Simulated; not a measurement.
## AlN (P6_3mc): Mg_i (void), q = +1

Aim: the structure, spin and electronic states of Mg_i (void) in AlN (P6_3mc) with charge +1. The model is a cell of 72 host atoms with 1 Mg put in.

Calculated with an electronic-structure code; plane-wave PAW DFT, r2SCAN; relaxation and single points of a defect supercell at fixed charge in a uniform background.

## 1. Starting point

The cell holds 73 atoms: 36 Al, 36 N and 1 Mg. Cell: a = 9.320 Å, b = 9.320 Å, c = 9.956 Å, α = 90.0°, β = 90.0°, γ = 120.0°. It derives from AlN (space group P6_3mc). Nearest the centre at fractional (0.667, 0.667, 0.345): Mg73 at 0.00 Å, Al65 at 2.03 Å, N67 at 2.03 Å, Al41 at 2.03 Å, N43 at 2.03 Å, N35 at 2.03 Å, Al33 at 2.03 Å, Al66 at 2.36 Å. The cell carries charge +1.

Coordinates:

```xyz
73
Lattice="9.3196 0.0000 0.0000 -4.6598 8.0710 0.0000 0.0000 0.0000 9.9565" Properties=species:S:1:pos:R:3 pbc="T T T"
Al    1.5533    0.8968    2.4852
Al    0.0000    1.7936    4.9743
N     1.5533    0.8968    4.3848
N     0.0000    1.7936    1.8957
Al    1.5533    0.8968    7.4634
Al    0.0000    1.7936    9.9525
N     1.5533    0.8968    9.3631
N     0.0000    1.7936    6.8739
Al    0.0000    3.5871    2.4852
Al   -1.5533    4.4839    4.9743
N     0.0000    3.5871    4.3848
N    -1.5533    4.4839    1.8957
Al    0.0000    3.5871    7.4634
Al   -1.5533    4.4839    9.9525
N     0.0000    3.5871    9.3631
N    -1.5533    4.4839    6.8739
Al   -1.5533    6.2774    2.4852
Al   -3.1065    7.1742    4.9743
N    -1.5533    6.2774    4.3848
N    -3.1065    7.1742    1.8957
Al   -1.5533    6.2774    7.4634
Al   -3.1065    7.1742    9.9525
N    -1.5533    6.2774    9.3631
N    -3.1065    7.1742    6.8739
Al    4.6598    0.8968    2.4852
Al    3.1065    1.7936    4.9743
N     4.6598    0.8968    4.3848
N     3.1065    1.7936    1.8957
Al    4.6598    0.8968    7.4634
Al    3.1065    1.7936    9.9525
N     4.6598    0.8968    9.3631
N     3.1065    1.7936    6.8739
Al    3.1065    3.5871    2.4852
Al    1.5533    4.4839    4.9743
N     3.1065    3.5871    4.3848
N     1.5533    4.4839    1.8957
Al    3.1065    3.5871    7.4634
Al    1.5533    4.4839    9.9525
N     3.1065    3.5871    9.3631
N     1.5533    4.4839    6.8739
Al    1.5533    6.2774    2.4852
Al    0.0000    7.1742    4.9743
N     1.5533    6.2774    4.3848
N     0.0000    7.1742    1.8957
Al    1.5533    6.2774    7.4634
Al    0.0000    7.1742    9.9525
N     1.5533    6.2774    9.3631
N     0.0000    7.1742    6.8739
Al    7.7663    0.8968    2.4852
Al    6.2130    1.7936    4.9743
N     7.7663    0.8968    4.3848
N     6.2130    1.7936    1.8957
Al    7.7663    0.8968    7.4634
Al    6.2130    1.7936    9.9525
N     7.7663    0.8968    9.3631
N     6.2130    1.7936    6.8739
Al    6.2130    3.5871    2.4852
Al    4.6598    4.4839    4.9743
N     6.2130    3.5871    4.3848
N     4.6598    4.4839    1.8957
Al    6.2130    3.5871    7.4634
Al    4.6598    4.4839    9.9525
N     6.2130    3.5871    9.3631
N     4.6598    4.4839    6.8739
Al    4.6598    6.2774    2.4852
Al    3.1065    7.1742    4.9743
N     4.6598    6.2774    4.3848
N     3.1065    7.1742    1.8957
Al    4.6598    6.2774    7.4634
Al    3.1065    7.1742    9.9525
N     4.6598    6.2774    9.3631
N     3.1065    7.1742    6.8739
Mg    3.1065    5.3807    3.4350
```

Known beforehand: the electronic dielectric constant, (4.49, 4.49, 4.72), and the static one, (8.15, 8.15, 9.65), computed on the host (DFPT, PBEsol, on the r2SCAN cell), and a cell off the functional's own equilibrium shifts the ionic part.

The cell's shortest repeat is 9.3 Å.

Spin is on, and the cell's moment is fixed at 1 μB.

## 2. Relaxation, r2SCAN

Random displacements of about 0.05 Å break the site symmetry at the start, so that the relaxation can reach a distorted minimum if there is one. Forces are taken at one point at (¼, ¼, ¼). The cell holds 1 electron fewer than the neutral one, with a uniform background that keeps it neutral on the whole. The electron count is odd, so at least one spin is unpaired; this run locks the moment at 1 μB.

qp1_M1.relax/input.yaml

```yaml
crystal:
  lattice:
    - [9.31956554, 9.0e-08, 0.0]
    - [-4.65978284, 8.07098046, 0.0]
    - [0.0, 0.0, 9.95647772]
  atoms:
    - { symbol: Al, position: [0.22222222, 0.11111111, 0.24960167] }
    - { symbol: Al, position: [0.11111111, 0.22222222, 0.49960167] }
    - { symbol: "N", position: [0.22222222, 0.11111111, 0.44039833] }
    - { symbol: "N", position: [0.11111111, 0.22222222, 0.19039833] }
    - { symbol: Al, position: [0.22222222, 0.11111111, 0.74960167] }
    - { symbol: Al, position: [0.11111111, 0.22222222, 0.99960167] }
    - { symbol: "N", position: [0.22222222, 0.11111111, 0.94039833] }
    - { symbol: "N", position: [0.11111111, 0.22222222, 0.69039833] }
    - { symbol: Al, position: [0.22222222, 0.44444444, 0.24960167] }
    - { symbol: Al, position: [0.11111111, 0.55555556, 0.49960167] }
    - { symbol: "N", position: [0.22222222, 0.44444444, 0.44039833] }
    - { symbol: "N", position: [0.11111111, 0.55555556, 0.19039833] }
    - { symbol: Al, position: [0.22222222, 0.44444444, 0.74960167] }
    - { symbol: Al, position: [0.11111111, 0.55555556, 0.99960167] }
    - { symbol: "N", position: [0.22222222, 0.44444444, 0.94039833] }
    - { symbol: "N", position: [0.11111111, 0.55555556, 0.69039833] }
    - { symbol: Al, position: [0.22222222, 0.77777778, 0.24960167] }
    - { symbol: Al, position: [0.11111111, 0.88888889, 0.49960167] }
    - { symbol: "N", position: [0.22222222, 0.77777778, 0.44039833] }
    - { symbol: "N", position: [0.11111111, 0.88888889, 0.19039833] }
    - { symbol: Al, position: [0.22222222, 0.77777778, 0.74960167] }
    - { symbol: Al, position: [0.11111111, 0.88888889, 0.99960167] }
    - { symbol: "N", position: [0.22222222, 0.77777778, 0.94039833] }
    - { symbol: "N", position: [0.11111111, 0.88888889, 0.69039833] }
    - { symbol: Al, position: [0.55555556, 0.11111111, 0.24960167] }
    - { symbol: Al, position: [0.44444444, 0.22222222, 0.49960167] }
    - { symbol: "N", position: [0.55555556, 0.11111111, 0.44039833] }
    - { symbol: "N", position: [0.44444444, 0.22222222, 0.19039833] }
    - { symbol: Al, position: [0.55555556, 0.11111111, 0.74960167] }
    - { symbol: Al, position: [0.44444444, 0.22222222, 0.99960167] }
    - { symbol: "N", position: [0.55555556, 0.11111111, 0.94039833] }
    - { symbol: "N", position: [0.44444444, 0.22222222, 0.69039833] }
    - { symbol: Al, position: [0.55555556, 0.44444444, 0.24960167] }
    - { symbol: Al, position: [0.44444444, 0.55555556, 0.49960167] }
    - { symbol: "N", position: [0.55555556, 0.44444444, 0.44039833] }
    - { symbol: "N", position: [0.44444444, 0.55555556, 0.19039833] }
    - { symbol: Al, position: [0.55555556, 0.44444444, 0.74960167] }
    - { symbol: Al, position: [0.44444444, 0.55555556, 0.99960167] }
    - { symbol: "N", position: [0.55555556, 0.44444444, 0.94039833] }
    - { symbol: "N", position: [0.44444444, 0.55555556, 0.69039833] }
    - { symbol: Al, position: [0.55555556, 0.77777778, 0.24960167] }
    - { symbol: Al, position: [0.44444444, 0.88888889, 0.49960167] }
    - { symbol: "N", position: [0.55555556, 0.77777778, 0.44039833] }
    - { symbol: "N", position: [0.44444444, 0.88888889, 0.19039833] }
    - { symbol: Al, position: [0.55555556, 0.77777778, 0.74960167] }
    - { symbol: Al, position: [0.44444444, 0.88888889, 0.99960167] }
    - { symbol: "N", position: [0.55555556, 0.77777778, 0.94039833] }
    - { symbol: "N", position: [0.44444444, 0.88888889, 0.69039833] }
    - { symbol: Al, position: [0.88888889, 0.11111111, 0.24960167] }
    - { symbol: Al, position: [0.77777778, 0.22222222, 0.49960167] }
    - { symbol: "N", position: [0.88888889, 0.11111111, 0.44039833] }
    - { symbol: "N", position: [0.77777778, 0.22222222, 0.19039833] }
    - { symbol: Al, position: [0.88888889, 0.11111111, 0.74960167] }
    - { symbol: Al, position: [0.77777778, 0.22222222, 0.99960167] }
    - { symbol: "N", position: [0.88888889, 0.11111111, 0.94039833] }
    - { symbol: "N", position: [0.77777778, 0.22222222, 0.69039833] }
    - { symbol: Al, position: [0.88888889, 0.44444444, 0.24960167] }
    - { symbol: Al, position: [0.77777778, 0.55555556, 0.49960167] }
    - { symbol: "N", position: [0.88888889, 0.44444444, 0.44039833] }
    - { symbol: "N", position: [0.77777778, 0.55555556, 0.19039833] }
    - { symbol: Al, position: [0.88888889, 0.44444444, 0.74960167] }
    - { symbol: Al, position: [0.77777778, 0.55555556, 0.99960167] }
    - { symbol: "N", position: [0.88888889, 0.44444444, 0.94039833] }
    - { symbol: "N", position: [0.77777778, 0.55555556, 0.69039833] }
    - { symbol: Al, position: [0.88888889, 0.77777778, 0.24960167] }
    - { symbol: Al, position: [0.77777778, 0.88888889, 0.49960167] }
    - { symbol: "N", position: [0.88888889, 0.77777778, 0.44039833] }
    - { symbol: "N", position: [0.77777778, 0.88888889, 0.19039833] }
    - { symbol: Al, position: [0.88888889, 0.77777778, 0.74960167] }
    - { symbol: Al, position: [0.77777778, 0.88888889, 0.99960167] }
    - { symbol: "N", position: [0.88888889, 0.77777778, 0.94039833] }
    - { symbol: "N", position: [0.77777778, 0.88888889, 0.69039833] }
    - { symbol: Mg, position: [0.666667, 0.666667, 0.345] }
  host:
    repeats: [3, 3, 2]
    atoms:
      - { symbol: Al, position: [0.66666667, 0.33333333, 0.49920333] }
      - { symbol: Al, position: [0.33333333, 0.66666667, 0.99920333] }
      - { symbol: "N", position: [0.66666667, 0.33333333, 0.88079667] }
      - { symbol: "N", position: [0.33333333, 0.66666667, 0.38079667] }
total_charge: 1
basis:
  ecutwfc: 500
  xc_grid: 2
hamiltonian:
  xc: r2scan
  pseudopotentials: { kind: paw, paw: { folder: soft_1 } }
kpoints:
  mp_grid: { grid: [1, 1, 1], shift: [0.25, 0.25, 0.25] }
magnetization:
  spin_polarized: true
  initial_magnetization: 1
  spin_locking: { lock_magnetization: hard }
scf:
  occupations: { method: fixed }
  max_iter: 80
output:
  forces: true
  charged_corrections:
    epsilon: [4.49, 4.49, 4.72]
    static_epsilon: [8.15, 8.15, 9.65]
    defect_position: [0.666667, 0.666667, 0.345]
relax:
  f_tol: 0.02
  max_steps: 80
  random_displacement: { amplitude: 0.05, seed: 3211 }
checkpoint:
  write: "../qp1_M1.relax.run"
  compress: false
  write_wavefunctions: true
  write_every: 100000
```

On the command line:

```console
dft run input.yaml --threads 4 --pin off --max-ram 7536MiB --backend cpu --events-out ev --progress --plain --runs-dir out
```

Numbers of over 12 decimals in the logs are rounded to 6 here.

The program printed:

```text
[... repeated set-up lines and file paths are left out, and long positions are rounded to six places ...]
Warning: This run holds its total moment fixed (magnetization.spin_locking.lock_magnetization: hard) and mixes its density by anderson or broyden (scf.mixing.algorithm, typed or taken by auto). [...]
Engine: dft, aarch64-unknown-linux-gnu
Pseudopotentials: kind: paw
Pseudopotential: Al, paw, valence charge 3, recommended cutoff 500 eV (meta_gga), soft_1/Al.paw
Pseudopotential: N, paw, valence charge 5, recommended cutoff 500 eV (meta_gga), soft_1/N.paw
Pseudopotential: Mg, paw, valence charge 10, recommended cutoff 500 eV (meta_gga), soft_1/Mg.paw
Functional definition: r2SCAN
  parameter k0 = 0.174
  parameter k1 = 0.065
  parameter a1 = 4.9479
  exchange = r2scan_x(k0 = k0, k1 = k1, a1 = a1)
  correlation = r2scan_c
Crystal: 73 atoms, lattice volume = 748.907 Å³
Basis set: ecut = 500 eV, 18913 PW (Γ), exchange–correlation on 144×144×150 points (8 copies of the dense FFT grid, shifted against one another)
Bands: 222, of which v1, the nominal top of the filled ones, is band 149 counted from 1 (148 counted from 0)
Symmetry: 1 space group operations
k-points: 1
Non-local potential: Al, projectors of the file, l = 0: 2, l = 1: 2, l = 2: 1
Non-local potential: N, projectors of the file, l = 0: 2, l = 1: 2, l = 2: 1
Non-local potential: Mg, projectors of the file, l = 0: 3, l = 1: 2, l = 2: 1
PAW form: soft (Blöchl's): semilocal exchange-correlation on the pseudo side does not see the compensation charge
PAW frozen core: Al, regenerated for the run's functional (the file was generated under x = pbe(κ = 0.804, μ = 0.219515), c = pbe(β = 0.066725))
PAW frozen core: N, regenerated for the run's functional (the file was generated under x = pbe(κ = 0.804, μ = 0.219515), c = pbe(β = 0.066725))
PAW frozen core: Mg, regenerated for the run's functional (the file was generated under x = pbe(κ = 0.804, μ = 0.219515), c = pbe(β = 0.066725))
PAW one-centre angular grid: Al, 302 points (default); XC on 160 Gauss nodes
PAW one-centre angular grid: N, 302 points (default); XC on 160 Gauss nodes
PAW one-centre angular grid: Mg, 302 points (default); XC on 224 Gauss nodes
Initial density: superposition of atomic densities (chi_scale 0.1, normalization cell, long waves kept (reshape's long-wave potential 0.39 eV rms))
Starting moments: Σ|m| = 1 μB on 73 of 73 sites
Initial wavefunctions: pseudopotential atomic-orbital guess
Functional: x = r2scan, c = r2scan; τ floored in thin density (d = 2e-4 eV/Å³)
SCF iter   1: F=—  HF=-35388.582748 eV  |F-HF|=—  |Δ(HF+E_count)|=         —  Δρ=6.83e-2 (↑6.83e-2 ↓6.79e-2)  dr2=1.74e2  dr2_τ=4.86e0  dr2_m=1.09e-1  M=1.000 μB ∫|m|=1.011 μB  β_m=1.20  ethr=3.10e-3  ⟨swp⟩=5.0  Hψ=1442  notcnv=0  defer=140
preconditioner: auto → Resta (q_TF=auto, 2.339 Å⁻¹)  ε∞=3.3  [insulator: Δε(μ)=1.416 eV  Ē_g=15.205 eV  n_scr=162 (ndim 8)  ℏωp=23.1 eV  f_vac=0.000  ε∞_Penn≈3.3]
spin=Collinear: Resta preconditioning applied to the charge; magnetization (m = ρ↑ − ρ↓) channel mixes plain (no charge-response kernel on spin).
SCF iter   2: F=—  HF=-35353.902496 eV  |F-HF|=—  |Δ(HF+E_count)|=    3.47e1  Δρ=3.56e-2 (↑3.54e-2 ↓3.56e-2)  dr2=4.93e1  dr2_τ=3.80e-1  dr2_m=4.82e-3  M=1.000 μB ∫|m|=1.127 μB  β_m=1.20  ethr=3.10e-3  ⟨swp⟩=3.0  Hψ=764  notcnv=0  defer=142  κ⁻¹=1.0e0(r=1)
SCF iter   3: F=—  HF=-35348.190531 eV  |F-HF|=—  |Δ(HF+E_count)|=    5.71e0  Δρ=1.77e-2 (↑1.77e-2 ↓1.76e-2)  dr2=6.67e0  dr2_τ=6.12e-2  dr2_m=3.02e-3  M=1.000 μB ∫|m|=1.137 μB  β_m=1.20  ethr=3.10e-3  ⟨swp⟩=3.5  Hψ=621  notcnv=0  defer=142  κ⁻¹=6.4e-2(r=2)
SCF iter   4: F=—  HF=-35348.729756 eV  |F-HF|=—  |Δ(HF+E_count)|=   5.39e-1  Δρ=1.16e-2 (↑1.16e-2 ↓1.16e-2)  dr2=2.05e0  dr2_τ=2.96e-2  dr2_m=1.57e-3  M=1.000 μB ∫|m|=1.112 μB  β_m=1.20  ethr=2.24e-3  ⟨swp⟩=2.0  Hψ=470  notcnv=0  defer=139  κ⁻¹=8.3e-3(r=3)
SCF iter   5: F=—  HF=-35348.889798 eV  |F-HF|=—  |Δ(HF+E_count)|=   1.60e-1  Δρ=2.44e-3 (↑2.44e-3 ↓2.29e-3)  dr2=2.10e-1  dr2_τ=1.39e-3  dr2_m=1.01e-3  M=1.000 μB ∫|m|=1.103 μB  β_m=1.20  ethr=6.90e-4  ⟨swp⟩=3.0  Hψ=536  notcnv=0  defer=143  κ⁻¹=2.6e-4(r=4)
SCF iter   6: F=—  HF=-35348.880101 eV  |F-HF|=—  |Δ(HF+E_count)|=   9.70e-3  Δρ=1.21e-3 (↑1.17e-3 ↓1.21e-3)  dr2=5.71e-2  dr2_τ=3.65e-4  dr2_m=4.19e-4  M=1.000 μB ∫|m|=1.118 μB  β_m=1.20  ethr=7.08e-5  ⟨swp⟩=3.0  Hψ=759  notcnv=0  defer=143  κ⁻¹=1.5e-4(r=5)
SCF iter   7: F=—  HF=-35348.887000 eV  |F-HF|=—  |Δ(HF+E_count)|=   6.90e-3  Δρ=7.71e-4 (↑7.71e-4 ↓5.88e-4)  dr2=1.03e-2  dr2_τ=1.32e-4  dr2_m=1.65e-3  M=1.000 μB ∫|m|=1.123 μB  β_m=1.20  ethr=1.92e-5  ⟨swp⟩=3.5  Hψ=612  notcnv=0  defer=143  κ⁻¹=1.1e-4(r=6)
SCF iter   8: F=—  HF=-35348.896503 eV  |F-HF|=—  |Δ(HF+E_count)|=   9.50e-3  Δρ=7.63e-4 (↑7.63e-4 ↓3.62e-4)  dr2=1.37e-2  dr2_τ=7.59e-5  dr2_m=9.06e-4  M=1.000 μB ∫|m|=1.114 μB  β_m=1.20  ethr=3.47e-6  ⟨swp⟩=4.0  Hψ=615  notcnv=0  defer=143  κ⁻¹=1.2e-5(r=7)
SCF iter   9: F=—  HF=-35348.898502 eV  |F-HF|=—  |Δ(HF+E_count)|=   2.00e-3  Δρ=5.34e-4 (↑5.34e-4 ↓3.16e-4)  dr2=6.27e-3  dr2_τ=4.07e-5  dr2_m=3.18e-4  M=1.000 μB ∫|m|=1.108 μB  β_m=1.20  ethr=3.47e-6  ⟨swp⟩=3.5  Hψ=611  notcnv=0  defer=143  κ⁻¹=4.1e-6(r=8)
[...]
relax step  10: F+E_penalty+E_count = -35355.38675197 eV  Δ(F+E_penalty+E_count) = +1.181e-3 eV  max|allowed force component| = 6.227e-2 eV/Å  Δτ_max = 0.0061 Å  (8 SCF iters, rejected (line search))
[...]
relax step  11: F+E_penalty+E_count = -35355.38861109 eV  Δ(F+E_penalty+E_count) = -6.781e-4 eV  max|allowed force component| = 1.104e-2 eV/Å  Δτ_max = 0.0030 Å  (7 SCF iters, accepted)
NSCF: frozen V_eff on 1 k-points
the band table was solved once a step of the walk had ended and its energy, with any forces and stress, was formed, with the checks that follow a solve (2375 applications of the Hamiltonian). They found nothing against the state; [...]
iter 1 solved again at ethr=1.03e-11 eV; its pass at ethr=3.10e-3 eV (dr2=3.06e-8 eV) is discarded
SCF iter   1: F=—  HF=-35355.388611 eV  |F-HF|=—  |Δ(HF+E_count)|=         —  Δρ=1.52e-6 (↑1.52e-6 ↓1.51e-6)  dr2=3.06e-8  dr2_τ=5.69e-10  dr2_m=2.96e-10  M=1.000 μB ∫|m|=1.106 μB  β_m=1.20  ethr=1.03e-11  ⟨swp⟩=1.0  Hψ=1238  notcnv=0
SCF iter   2: F=-35355.388611 eV  HF=-35355.388611 eV  |F-HF|=2.61e-8  |Δ(HF+E_count)|=   2.39e-8  Δρ=1.13e-6 (↑1.13e-6 ↓1.13e-6)  dr2=1.78e-8  dr2_τ=2.99e-10  dr2_m=1.19e-11  M=1.000 μB ∫|m|=1.106 μB  ethr=1.03e-11  ⟨swp⟩=2.5  Hψ=750  notcnv=0
SCF 12 converged in 2 iterations: F = -35355.388611 eV  dr2 = 1.78e-8
NSCF: frozen V_eff on 1 k-points
the band table was solved once a step of the walk had ended and its energy, with any forces and stress, was formed, with the checks that follow a solve (1599 applications of the Hamiltonian). They found nothing against the state; [...]
SCF converged after 2 iterations
Stability not checked: this state was not tested for a lower state beside it, because the mixer in use, unlike msr1, does not test its closes by its own steps (another_mixer; see scf.mixing.algorithm and scf.lower_state_search)
Magnetization: 1.0000 μB (149.0000 up, 148.0000 down)
Absolute magnetization: 1.1080 μB (∫|ρ↑−ρ↓|, with the PAW one-centre terms)
Spin contamination: 0.0035 ħ² per cell (⟨S²⟩ above its minimum at these occupations)
Per-site moments (μB) at R_I (Å): [(5.062228902294143e-5, 0.771719), (0.000250205, 0.780071), (0.00323131, 0.776868), [... 70 left out ...]
Free energy (F): -35355.388611 eV
Harris-Foulkes:  -35355.388611 eV  (|F-HF|=2.61e-8)
Internal energy: -35355.388611 eV  (E = F + TS)
E sigma→0 (E₀):  -35355.388611 eV
Fermi energy:    11.569608 (↑ 11.569608, ↓ 6.900973) eV
--- Per-component energies (eV) ---
  E_band       = 125.204351
  E_kinetic    = 5752.908094
  E_local      = -9698.076330  (includes V_loc(G=0)·N_el)
  E_nonlocal   = 1765.015710
  E_hartree    = 3646.894836
  E_xc         = -3489.929275
  E_vxc        = -4277.632110  (∫ρ·V_xc dr)
  E_paw        = -22081.232527  (= ΣΔE_a)
  E_vpaw       = -939.205722  (= ΣTr[D̂ρ^β])
  E_aug_tail   = 0.000306  (compensation charges beyond the density's cutoff)
  E_vtau       = 228.404742  (kinetic-family band-sum trace: ∫τ·v_τ [+ j·A + Jᵃ·Aᵃ] dr)
  E_ewald      = -11247.714993
  E_core_change = -3.254432  (= ΣΔE_core)
  E_smearing   = -0.000000  (= −TS)
  E_closure    = -0.000000  (closes the sum)
  E_deformation_potential = 17.565677  (in the stress; not in F)
  Σ components = -35355.388611   (vs F -35355.388611, Δ=0.00e0)
--- Forces (eV/Å), atoms counted from 1 ---
  atom   1  Al     0.00004435    -0.00055640    -0.00263717
  atom   2  Al     0.00001929     0.00037179     0.00162512
  [... 30 atoms left out ...]
  atom  33  Al    -0.00204039     0.00042999     0.00816147
  [... 1 atom left out ...]
  atom  35  N      0.00096537    -0.00415087    -0.00278860
  [... 5 atoms left out ...]
  atom  41  Al     0.00593424     0.00204271     0.01023818
  [... 1 atom left out ...]
  atom  43  N     -0.00308466     0.00233046     0.00194281
  [... 16 atoms left out ...]
  atom  60  N     -0.00088843    -0.00080411    -0.00148253
  [... 4 atoms left out ...]
  atom  65  Al    -0.00445598     0.00150421     0.00905335
  atom  66  Al     0.00147450     0.00661278    -0.00477254
  atom  67  N      0.00305179     0.00412822     0.00109635
  atom  68  N      0.00041593     0.00176281    -0.00486901
  [... 4 atoms left out ...]
  atom  73  Mg     0.00032002    -0.00826040     0.00552641
  max |Σ_I F_I| component: 5.81e-2 eV/Å
--- Charged-cell corrections in eV (Makov–Payne, q = +1.000 e, ε = [8.150, 8.150, 9.650]) ---
  F (periodic)     = -35355.388611  (uncorrected; the corrections below are reported, never added to it)
  E_corr1          = +0.262777  (monopole, q²α_M/2ε̄L, of the cell on which ε is isotropic)
  F Makov-Payne    = -35355.125834  (F + E_corr1; no measured alignment; for a localised charge, not one spread in a band: unchecked)
  no potential alignment in this run, which stands beside a crystal: run the host's input off dft write-host-input, and read the two finished runs by dft place-levels (neither reads a slab, a wire or a sheet, whose cell leaves a vacuum)
--- Band table (eV) ---
  k-point 0 ↑: bands = ["-69.4584", "-34.5969", "-34.5962", "-34.5924", [... 214 left out ...] "18.0323", "18.0911", "18.3234", "18.4607"]
  k-point 0 ↓: bands = ["-69.4550", "-34.5948", "-34.5933", "-34.5813", [... 214 left out ...] "18.0486", "18.1239", "18.3727", "18.5011"]
--- Relaxed structure (11 steps of the walk, 8 accepted, 0 SCFs on fresh bases) ---
  F+E_penalty+E_count = -35355.38861109 eV   max|allowed force component| = 1.104e-2 eV/Å
  atoms:
    - { symbol: Al, position: [0.222693, 0.111129, 0.250240] }
    - { symbol: Al, position: [0.111133, 0.222640, 0.501386] }
    [... 30 atoms left out ...]
    - { symbol: Al, position: [0.543191, 0.419138, 0.232449] }
    [... 1 atom left out ...]
    - { symbol: N, position: [0.553065, 0.439061, 0.428510] }
    [... 5 atoms left out ...]
    - { symbol: Al, position: [0.543340, 0.790599, 0.232263] }
    [... 1 atom left out ...]
    - { symbol: N, position: [0.553238, 0.780957, 0.428483] }
    [... 16 atoms left out ...]
    - { symbol: N, position: [0.775449, 0.558212, 0.192703] }
    [... 4 atoms left out ...]
    - { symbol: Al, position: [0.914766, 0.790481, 0.232475] }
    - { symbol: Al, position: [0.777618, 0.887812, 0.513461] }
    - { symbol: N, position: [0.894669, 0.780486, 0.428554] }
    - { symbol: N, position: [0.775326, 0.882658, 0.192809] }
    [... 4 atoms left out ...]
    - { symbol: Mg, position: [0.666960, 0.666953, 0.345095] }
```

The job ended after 5.2 min (4 threads of Arm Neoverse V2, shared host; peak memory 2.7 GiB; 20 min of CPU time).

(Part 1 of 2 ends here.)

[Logs are printed without paths, hosts, clocks, repeated set-up lines and the standing remarks that a program may print on its own settings, such as how far it seeks lower states.]

[Hosts, paths, dates, database ids (printed as entryN), source tags and the programs' standing remarks are cut or masked in the printed files.]

[A defect's name tells the site on which it was built; relaxed atoms can leave that site.]

[For some hosts the program warned that the k-mesh of the response run may be too coarse for force constants and the static dielectric constant; such warnings are not shown here.]
